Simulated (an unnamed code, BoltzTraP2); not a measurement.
# MgO: band edges, effective masses and transport

Wanted: the gap, valleys, effective masses and constant-relaxation-time transport of MgO.

Method: DFT PBEsol, scalar-relativistic, plane waves, PAW, in the unnamed code.

## Step 1: Set-up

The structure is hexagonal, space group P6_3/mmc (No. 194). Conventional cell: a = 3.486 Å, b = 3.486 Å, c = 4.178 Å, α = 90.00°, β = 90.00°, γ = 120.00°. Mg has 5 O at 2.01 to 2.09 Å nearest. Nearest to O lie 5 Mg at 2.01 to 2.09 Å. Farther neighbours and most contacts between anions are not listed.

## Step 2: A first look on a coarse mesh

A cheap first run: it tells metal from semiconductor and sets the mesh and the occupations of what follows.

input.yaml reads:

```yaml
crystal:
  lattice:
    - [3.486378, 0.0, 0.0]
    - [-1.743189, 3.019292, 0.0]
    - [0.0, 0.0, 4.178041]
  atoms:
    - { symbol: Mg, position: [0.666667, 0.333333, 0.75] }
    - { symbol: Mg, position: [0.333333, 0.666667, 0.25] }
    - { symbol: O, position: [0.666667, 0.333333, 0.25] }
    - { symbol: O, position: [0.333333, 0.666667, 0.75] }
kpoints:
  mp_grid: { grid: [6, 6, 4] }
hamiltonian:
  xc: pbesol
scf:
  occupations: { method: gaussian, width: 0.1 }
output:
  forces: true
  stress: true
  eigenvalues: true
```

Started as:

```
$ dft run input.yaml --threads 2 --pin off --max-ram 5120MiB --backend cpu --events-out ev --progress --plain --runs-dir out
```

Numbers of over 12 decimals in the logs are rounded to 6 here.

What it wrote:

```text
Warning: the atoms were moved onto the symmetric positions of the space group found under crystal.symmetry.tolerance 1.0e-5 (fractional; no operation is sought that the atoms, as they stand in a round, miss by more than twice it, and no atom is moved by as much as it), and the run uses the moved positions. Before a round's move an operation carried an atom to 3.49e-6 Å from where it should land, the largest such dist [...]
Engine: dft, aarch64-unknown-linux-gnu
Pseudopotentials: kind: paw
Pseudopotential: Mg, paw, valence charge 10, recommended cutoff 420 eV (normal), Mg.paw
Pseudopotential: O, paw, valence charge 6, recommended cutoff 420 eV (normal), O.paw
Functional definition: PBEsol
  exchange = pbesol_x
  correlation = pbesol_c
Crystal: 4 atoms, lattice volume = 43.980 Å³
Basis set: ecut = 420 eV, 823 PW (Γ), exchange–correlation on 48×48×60 points (8 copies of the dense FFT grid, shifted against one another)
Bands: 20, of which v1, the nominal top of the filled ones, is band 16 counted from 1 (15 counted from 0)
Symmetry: 24 space group operations
Space group: P63/mmc (ITA 194), of the structure as read, at distance tolerance 3.5e-5 Å
k-points: 21 of 144
Non-local potential: Mg, projectors of the file, l = 0: 3, l = 1: 2, l = 2: 1
Non-local potential: O, projectors of the file, l = 0: 2, l = 1: 2, l = 2: 1
PAW form: soft (Blöchl's): semilocal exchange-correlation on the pseudo side does not see the compensation charge
PAW frozen core: Mg, regenerated for the run's functional, and the local potential with it (the file was generated under x = pbe(κ = 0.804, μ = 0.219515), c = pbe(β = 0.066725))
PAW frozen core: O, regenerated for the run's functional, and the local potential with it (the file was generated under x = pbe(κ = 0.804, μ = 0.219515), c = pbe(β = 0.066725))
PAW one-centre angular grid: Mg, 110 points (default); XC on 64 Gauss nodes
PAW one-centre angular grid: O, 110 points (default); XC on 64 Gauss nodes
Initial density: superposition of atomic densities (neutral atoms: chi_scale 0, normalization atom), corrected by the library's trained network
Initial wavefunctions: pseudopotential atomic-orbital guess
Functional: x = pbesol(κ = 0.804, μ = 0.123457), c = pbesol(β = 0.046)
SCF iter   1: F=—  HF=-4951.499799 eV  |F-HF|=—  |Δ(HF+E_count)|=         —  Δρ=1.37e-2  dr2=6.74e-2  ethr=1.77e-3  ⟨swp⟩=5.1  Hψ=1908  notcnv=0
preconditioner: auto → Resta (q_TF=auto, 2.587 Å⁻¹)  ε∞=3.3  [insulator: Δε(μ)=3.154 eV  Ē_g=14.777 eV  σ=0.100 eV  W_gap=1.00  n_scr=20 (ndim 8)  ℏωp=22.4 eV  f_vac=0.058  D(μ)=0.00/eV (n_scr^D=0)  ε∞_Penn≈3.3]
SCF iter   2: F=—  HF=-4951.480542 eV  |F-HF|=—  |Δ(HF+E_count)|=   1.93e-2  Δρ=2.37e-3  dr2=8.21e-4  ethr=2.11e-4  ⟨swp⟩=2.0  Hψ=773  notcnv=0
SCF iter   3: F=—  HF=-4951.480354 eV  |F-HF|=—  |Δ(HF+E_count)|=   1.88e-4  Δρ=9.12e-4  dr2=2.09e-4  ethr=2.57e-6  ⟨swp⟩=3.0  Hψ=756  notcnv=0
SCF iter   4: F=—  HF=-4951.480379 eV  |F-HF|=—  |Δ(HF+E_count)|=   2.54e-5  Δρ=2.45e-4  dr2=2.01e-5  ethr=6.54e-7  ⟨swp⟩=2.0  Hψ=751  notcnv=0
SCF iter   5: F=—  HF=-4951.480708 eV  |F-HF|=—  |Δ(HF+E_count)|=   3.28e-4  Δρ=3.03e-5  dr2=4.19e-7  ethr=6.29e-8  ⟨swp⟩=2.1  Hψ=591  notcnv=0
SCF iter   6: F=-4951.480708 eV  HF=-4951.480708 eV  |F-HF|=7.98e-9  |Δ(HF+E_count)|=   4.33e-7  Δρ=4.42e-6  dr2=1.34e-8  ethr=3.13e-10  ⟨swp⟩=5.0  Hψ=1726  notcnv=0
SCF 1 converged in 6 iterations: F = -4951.480708 eV  dr2 = 1.34e-8
  greatest PAW one-centre occupation: 1.000 electrons in one spin orbital (limit 2), on the Mg atom at site 1 (counted from 0), in its partial waves of l = 0
SCF converged after 6 iterations
Free energy (F): -4951.480708 eV
Harris-Foulkes:  -4951.480708 eV  (|F-HF|=7.98e-9)
Internal energy: -4951.480708 eV  (E = F + TS)
E sigma→0 (E₀):  -4951.480708 eV
Fermi energy:    7.743581 eV
--- Per-component energies (eV) ---
  E_band       = -645.066349
  E_kinetic    = 508.813975
  E_local      = -3643.906019  (includes V_loc(G=0)·N_el)
  E_nonlocal   = 287.783970
  E_hartree    = 1295.496141
  E_xc         = -207.021491
  E_vxc        = -266.683647  (∫ρ·V_xc dr)
  E_paw        = -865.994159  (= ΣΔE_a)
  E_vpaw       = -122.075892  (= ΣTr[D̂ρ^β])
  E_aug_tail   = 0.004976  (compensation charges beyond the density's cutoff)
  E_ewald      = -2326.846402
  E_core_change = 0.188300  (= ΣΔE_core)
  E_smearing   = -0.000000  (= −TS)
  E_closure    = 0.000000  (closes the sum)
  Σ components = -4951.480708   (vs F -4951.480708, Δ=0.00e0)
--- Forces (eV/Å), atoms counted from 1 ---
  atom   1  Mg     0.00000000     0.00000000     0.00000000
  atom   2  Mg     0.00000000    -0.00000000     0.00000000
  atom   3  O      0.00000000     0.00000000     0.00000000
  atom   4  O     -0.00000000    -0.00000000     0.00000000
  max |Σ_I F_I| component: 1.85e-17 eV/Å
--- Stress (GPa, compression-positive) ---
        0.969160       0.000000       0.000000
        0.000000       0.969160       0.000000
        0.000000       0.000000       1.348206
  P = ⅓ Tr σ = 1.0955 GPa (10.955 kbar)
--- Band table (eV; the first three rows and the last of 21) ---
  k-point 0: bands = [... 12 lower, 4.3413, 5.2767, 5.2767, 6.0849, 9.4023, 15.4743, 18.1901, 18.5190]
  k-point 1: bands = [... 12 lower, 4.4680, 5.0841, 5.1296, 5.1296, 10.4935, 14.4234, 18.3878, 18.3879]
  k-point 2: bands = [... 12 lower, 4.7890, 4.7890, 4.7890, 4.7890, 12.4413, 12.4413, 18.8724, 18.8724]
  k-point 20: bands = [... 12 lower, 3.5793, 3.5793, 5.7033, 5.7033, 14.0914, 14.0914, 16.8500, 16.8500]
```

It took 0.97 s on 2 threads of Arm Neoverse N1, shared host; peak memory 0.27 GiB; 1.8 s of CPU time.

A gap read on the k-mesh alone can miss the band edges.

This step gave:

```
free energy                         : -4951.4807 eV
pressure                            : 1.096 GPa
energy per atom                     : -1237.8702 eV
volume per atom                     : 10.99 Å³
VBM k                               : 0, 0, 0
CBM k                               : 0, 0, 0
gap on the ground-state mesh        : 3.317 eV
direct gap on the ground-state mesh : 3.317 eV
```

The cell starts compressed (1.1 GPa), and the mesh shows a gap of 3.32 eV.

## Step 3: Relaxation

Gaps and masses hang on the geometry, which is therefore relaxed at this level first.

input.yaml, the sections that differ from step 2:

```yaml
kpoints:
  mp_grid: { grid: [9, 9, 6] }
scf:
  occupations: { method: gaussian, width: 0.02 }
output:
  forces: true
  stress: true
  eigenvalues: true
  write_density: true
  write_potential: true
  elf: true
  volumetric_format: npy
relax:
  adjacent_minimum: "off"
  f_tol: 0.005
  max_steps: 80
  cell: { stress_tol: 0.05 }
# crystal, hamiltonian: as in step 2
```

What it wrote:

```text
[...]
Crystal: 4 atoms, lattice volume = 43.980 Å³
Basis set: ecut = 420 eV, 823 PW (Γ), exchange–correlation on 48×48×60 points (8 copies of the dense FFT grid, shifted against one another)
Bands: 20, of which v1, the nominal top of the filled ones, is band 16 counted from 1 (15 counted from 0)
Symmetry: 24 space group operations
[...]
k-points: 48 of 486
[...]
SCF iter   1: F=—  HF=-4951.499872 eV  |F-HF|=—  |Δ(HF+E_count)|=         —  Δρ=1.37e-2  dr2=6.76e-2  ethr=1.77e-3  ⟨swp⟩=6.0  Hψ=4493  notcnv=0
[...]
SCF iter   6: F=-4951.480952 eV  HF=-4951.480952 eV  |F-HF|=8.59e-9  |Δ(HF+E_count)|=   4.32e-7  Δρ=4.47e-6  dr2=1.36e-8  ethr=3.13e-10  ⟨swp⟩=9.0  Hψ=6403  notcnv=0
SCF 1 converged in 6 iterations: F = -4951.480952 eV  dr2 = 1.36e-8
[...]
relax step   1: F+E_penalty+E_count = -4951.48095190 eV  Δ(F+E_penalty+E_count) = +0.000e0 eV  max|allowed force component| = 6.939e-17 eV/Å  Δτ_max = 0.0000 Å  P = +1.097 GPa  Ω = 43.980 Å³  (6 SCF iters, dr2 threshold 1.00e-7 eV, accepted)
Crystal: 4 atoms, lattice volume = 44.129 Å³
[...]
iter 1 solved again at ethr=2.34e-7 eV; its pass at ethr=3.10e-3 eV (dr2=7.49e-5 eV) is discarded
[...]
SCF iter   4: F=-4951.481264 eV  HF=-4951.481264 eV  |F-HF|=3.94e-8  |Δ(HF+E_count)|=   2.51e-7  Δρ=1.28e-5  dr2=9.43e-8  ethr=1.25e-9  ⟨swp⟩=6.2  Hψ=5947  notcnv=0
SCF 2 converged in 4 iterations: F = -4951.481264 eV  dr2 = 9.43e-8
relax step   2: F+E_penalty+E_count = -4951.48126429 eV  Δ(F+E_penalty+E_count) = -3.124e-4 eV  max|allowed force component| = 1.482e-16 eV/Å  Δτ_max = 0.0000 Å  P = +0.619 GPa  Ω = 44.129 Å³  energy of the carried Pulay correction = -5.046e-4 eV  (4 SCF iters, dr2 threshold 4.00e-7 eV, accepted)
Crystal: 4 atoms, lattice volume = 44.324 Å³
Basis set: ecut = 420 eV, 837 PW (Γ), exchange–correlation on 48×48×60 points (8 copies of the dense FFT grid, shifted against one another)
[...]
SCF iter   4: F=-4951.481011 eV  HF=-4951.481011 eV  |F-HF|=7.14e-8  |Δ(HF+E_count)|=   3.06e-7  Δρ=1.74e-5  dr2=1.71e-7  ethr=1.25e-9  ⟨swp⟩=6.2  Hψ=5962  notcnv=0
SCF 3 converged in 4 iterations: F = -4951.481011 eV  dr2 = 1.71e-7
relax step   3: F+E_penalty+E_count = -4951.48101141 eV  Δ(F+E_penalty+E_count) = +2.529e-4 eV  max|allowed force component| = 9.252e-17 eV/Å  Δτ_max = 0.0000 Å  P = +0.002 GPa  Ω = 44.324 Å³  energy of the carried Pulay correction = -1.163e-3 eV  (4 SCF iters, dr2 threshold 4.00e-7 eV, accepted)
[...]
relax step   4: F+E_penalty+E_count = -4951.48100767 eV  Δ(F+E_penalty+E_count) = +3.736e-6 eV  max|allowed force component| = 1.850e-16 eV/Å  Δτ_max = 0.0000 Å  P = -0.004 GPa  Ω = 44.326 Å³  energy of the carried Pulay correction = -1.170e-3 eV  (4 SCF iters, dr2 threshold 9.22e-9 eV, accepted)
[...]
relax step   5: F+E_penalty+E_count = -4951.48219786 eV  Δ(F+E_penalty+E_count) = -1.190e-3 eV  max|allowed force component| = 2.037e-16 eV/Å  Δτ_max = 0.0000 Å  P = +0.046 GPa  Ω = 44.326 Å³  stress off target by 8.31e-2 GPa  SCF on the basis re-selected at this cell (its energy is not comparable with the rows above)  (5 SCF iters)
[...]
relax step   6: F+E_penalty+E_count = -4951.48215360 eV  Δ(F+E_penalty+E_count) = +4.426e-5 eV  max|allowed force component| = 1.110e-16 eV/Å  Δτ_max = 0.0000 Å  P = +0.002 GPa  Ω = 44.340 Å³  energy of the carried Pulay correction = -4.783e-5 eV  (4 SCF iters, dr2 threshold 1.73e-8 eV, accepted)
[...]
SCF iter   5: F=-4951.482243 eV  HF=-4951.482243 eV  |F-HF|=3.64e-12  |Δ(HF+E_count)|=  5.18e-11  Δρ=3.50e-7  dr2=2.71e-11  ethr=1.00e-12  ⟨swp⟩=6.0  Hψ=4126  notcnv=0
SCF 7 converged in 5 iterations: F = -4951.482243 eV  dr2 = 2.71e-11
relax step   7: F+E_penalty+E_count = -4951.48224287 eV  Δ(F+E_penalty+E_count) = -8.927e-5 eV  max|allowed force component| = 7.401e-17 eV/Å  Δτ_max = 0.0000 Å  P = +0.003 GPa  Ω = 44.340 Å³  stress off target by 5.03e-3 GPa  SCF on the basis re-selected at this cell (its energy is not comparable with the rows above)  (5 SCF iters)
[...]
SCF converged after 5 iterations
Free energy (F): -4951.482243 eV
[...]
Internal energy: -4951.482243 eV  (E = F + TS)
E sigma→0 (E₀):  -4951.482243 eV
Fermi energy:    7.637410 eV
[...]
--- Stress (GPa, compression-positive) ---
        0.002562      -0.000000       0.000000
        0.000000       0.002562       0.000000
        0.000000       0.000000       0.005032
  P = ⅓ Tr σ = 0.0034 GPa (0.034 kbar)
--- Band table (eV; the first three rows and the last of 48) ---
  k-point 0: bands = [... 12 lower, 4.2727, 5.1980, 5.1980, 6.0000, 9.2748, 15.3162, 18.0236, 18.3883]
  k-point 1: bands = [... 12 lower, 4.3295, 5.1312, 5.1312, 5.4821, 9.8283, 14.8065, 18.2917, 18.2917]
  k-point 2: bands = [... 12 lower, 4.4896, 4.4944, 4.9525, 4.9525, 10.9797, 13.6580, 18.3127, 18.3127]
  k-point 47: bands = [... 12 lower, 3.5136, 3.5136, 5.6205, 5.6205, 13.9784, 13.9784, 16.6867, 16.6867]
--- Relaxed structure (5 steps of the walk, 5 accepted, 2 SCFs on fresh bases) ---
  F+E_penalty+E_count = -4951.48224287 eV   max|allowed force component| = 7.401e-17 eV/Å   (the final SCF, on the basis selected at the relaxed cell)
  cell:  # Å, volume = 44.3399 Å³
    - [3.493950, 0, 0.0]
    - [-1.746975, 3.025850, 0.0]
    - [0.0, 0.0, 4.194026]
  atoms:
    - { symbol: Mg, position: [0.666667, 0.333333, 0.75] }
    - { symbol: Mg, position: [0.333333, 0.666667, 0.25] }
    - { symbol: O, position: [0.666667, 0.333333, 0.25] }
    - { symbol: O, position: [0.333333, 0.666667, 0.75] }
```

Run time: 13 s. Hardware: 2 threads; peak memory 0.33 GiB.

The steps of the relaxation:

```tsv
step	energy less that of the first step (eV)	largest force component (eV/Å)	pressure (GPa)	volume (Å³)
1	0.0000	0.0000	1.10	43.98
2	-0.0003	0.0000	0.62	44.13
3	-0.0001	0.0000	0.00	44.32
4	-0.0001	0.0000	0.00	44.33
5*	-0.0012	0.0000	0.05	44.33
6	-0.0012	0.0000	0.00	44.34
7*	-0.0013	0.0000	0.00	44.34
```

Relaxation steps marked * repeat the geometry before them on a plane-wave basis chosen anew for their cell, so energy and pressure can jump there.

Forces are held to the 24 operations that the run works with; a distortion that breaks them can't arise in this run.

```tsv
conventional cell, symmetrised	before	after	change
a (Å)	3.486	3.494	+0.2 %
b (Å)	3.486	3.494	+0.2 %
c (Å)	4.178	4.194	+0.4 %
volume (Å³/atom)	10.99	11.08	+0.8 %
```

Final coordinates:

```xyz
4
Lattice="3.4940 0.0000 0.0000 -1.7470 3.0258 0.0000 0.0000 0.0000 4.1940" Properties=species:S:1:pos:R:3 pbc="T T T"
Mg    1.7470    1.0086    3.1455
Mg    0.0000    2.0172    1.0485
O     1.7470    1.0086    1.0485
O     0.0000    2.0172    3.1455
```

Numbers from this step:

* free energy: -4951.4822 eV
* pressure: 0.003385 GPa
* energy per atom: -1237.8706 eV
* volume per atom: 11.08 Å³
* gap on the ground-state mesh: 3.275 eV
* direct gap on the ground-state mesh: 3.275 eV

ELF in the ac plane at fractional y = 0.333, with atoms of Mg and O within 0.2 Å of it. It is the smooth field of the valence electrons, not physical close to the nuclei.

Ten even steps from '0' (0.02) to '9' (0.82), each cell a mean:
```
12331000000000
35553101333200
46775103444410
47776204423420
47775203434410
35664101344200
13332100011000
01110112333321
10000247888763
20001479999986
30001599878998
30001699735998
30001699867998
20001489999996
10000258999864
00100124455431
```
Columns run along a (3.5 Å), rows up along c (4.2 Å). Atoms in or near the plane, at fractional coordinates: Mg at (0.67, 0.75), O at (0.67, 0.25).

Valence density in the ac plane at fractional y = 0.333, with atoms of Mg and O within 0.2 Å of it. It is the smooth field of the valence electrons, not physical close to the nuclei.

Values in e/Å³, 16 rows by 14 columns, each cell a mean:
```
 0  0  0  0  0  0  0  0  0  0  0  0  0  0
 0  0  0  0  0  0  0  0  2  3  3  1  0  0
 0  0  0  0  0  0  0  2  8 15 12  4  1  0
 0  0  0  0  0  0  0  4 15 27 22  7  1  0
 0  0  0  0  0  0  0  2 10 19 15  5  1  0
 0  0  0  0  0  0  0  1  3  6  4  1  0  0
 0  0  0  0  0  0  0  0  0  1  0  0  0  0
 0  0  0  0  0  0  0  0  0  0  0  0  0  0
 0  0  0  0  0  0  0  0  1  1  1  0  0  0
 0  0  0  0  0  0  0  1  2  2  2  1  1  0
 0  0  0  0  0  0  1  2  4  6  5  3  1  0
 0  0  0  0  0  0  1  3  5  7  6  4  1  1
 0  0  0  0  0  0  1  2  5  6  6  3  1  0
 0  0  0  0  0  0  0  1  2  3  3  1  1  0
 0  0  0  0  0  0  0  1  1  1  1  1  0  0
 0  0  0  0  0  0  0  0  0  0  0  0  0  0
```
Columns run along a (3.5 Å), rows up along c (4.2 Å). Atoms in or near the plane, at fractional coordinates: Mg at (0.67, 0.75), O at (0.67, 0.25).

Electrostatic potential energy in the ac plane at fractional y = 0.333, with atoms of Mg and O within 0.2 Å of it. With pseudopotentials it is smooth inside the atoms' cores, unlike the true potential.

Ten even steps from '_' (-56 eV) to '@' (10 eV), each cell a mean:
```
@@@@@@@@@@@@@@%%%%##%%%%@@@@
@@@@@@@@@@@@%%##++--==**%%@@
@@@@@@@@@@@@%%++..____--##%%
@@@@@@@@@@@@##--______..**%%
@@@@@@@@@@@@%%==______::**%%
@@@@@@@@@@@@%%**==::--++%%@@
@@@@@@@@@@@@@@%%######%%@@@@
@@@@@@@@@@@@@@@@@@@@@@@@@@@@
@@@@@@@@@@@@@@@@@@@@@@@@@@@@
@@@@@@@@@@@@@@@@**++**%%@@@@
@@@@@@@@@@@@@@**--::--++%%@@
@@@@%%@@@@@@@@++::..::==##@@
@@@@@@@@@@@@@@**--::::++%%@@
@@@@@@@@@@@@@@%%**++++##@@@@
@@@@@@@@@@@@@@@@@@%%%%@@@@@@
@@@@@@@@@@@@@@@@@@@@@@@@@@@@
```
Columns run along a (3.5 Å; values clipped at the 3rd and 97th percentile), rows up along c (4.2 Å). Atoms in or near the plane, at fractional coordinates: Mg at (0.67, 0.75), O at (0.67, 0.25).

## Step 4: Tighter thresholds

The runs that follow take small differences, which need a base closer to rest than an ordinary relaxation gives.

input.yaml reads:

```yaml
crystal:
  lattice:
    - [3.4939500481, 0.0, 0.0]
    - [-1.7469750241, 3.0258495012, 0.0]
    - [0.0, 0.0, 4.1940264038]
  atoms:
    - { symbol: Mg, position: [0.6666666667, 0.3333333333, 0.75] }
    - { symbol: Mg, position: [0.3333333333, 0.6666666667, 0.25] }
    - { symbol: O, position: [0.6666666667, 0.3333333333, 0.25] }
    - { symbol: O, position: [0.3333333333, 0.6666666667, 0.75] }
kpoints:
  mp_grid: { grid: [9, 9, 6] }
hamiltonian:
  xc: pbesol
scf:
  occupations: { method: fixed }
output:
  forces: true
  stress: true
  eigenvalues: true
relax:
  adjacent_minimum: "off"
  f_tol: 0.001
  max_steps: 60
  cell: { stress_tol: 0.01 }
```

What it wrote:

```text
[...]
Crystal: 4 atoms, lattice volume = 44.340 Å³
Basis set: ecut = 420 eV, 837 PW (Γ), exchange–correlation on 48×48×60 points (8 copies of the dense FFT grid, shifted against one another)
Bands: 20, of which v1, the nominal top of the filled ones, is band 16 counted from 1 (15 counted from 0)
Symmetry: 24 space group operations
[...]
k-points: 48 of 486
[...]
--- Relaxed structure (1 steps of the walk, 1 accepted, 1 SCFs on fresh bases) ---
[...]
cell:  # Å, volume = 44.3399 Å³
    - [3.493950, 2.886752788892614e-11, 0.0]
    - [-1.746975, 3.025850, 0.0]
    - [0.0, 0.0, 4.1940264038]
  atoms:
    - { symbol: Mg, position: [0.666667, 0.333333, 0.750000] }
    - { symbol: Mg, position: [0.333333, 0.666667, 0.25] }
    - { symbol: O, position: [0.666667, 0.333333, 0.25] }
    - { symbol: O, position: [0.333333, 0.666667, 0.750000] }
[key lines of the parts left out:]
SCF converged after 8 iterations
Free energy (F): -4951.482243 eV
Fermi energy:    6.000030 eV
P = ⅓ Tr σ = 0.0034 GPa (0.034 kbar)
```

Run time: 4.3 s. Hardware: 2 threads; peak memory 0.32 GiB.

Little changed from the start: no atom moved by 0.005 Å and no cell edge by 0.1 %.

This step gave:

* pressure: 0.003376 GPa

(Part 1 of 3 ends here.)

[Launcher and loader lines and one remark on files are left out of these logs.]

[Logs are printed without paths, hosts, clocks, repeated set-up lines and the standing remarks that a program may print on its own settings, such as how far it seeks lower states.]

[Hosts, paths, dates, database ids (printed as entryN), source tags and the programs' standing remarks are cut or masked in the printed files.]
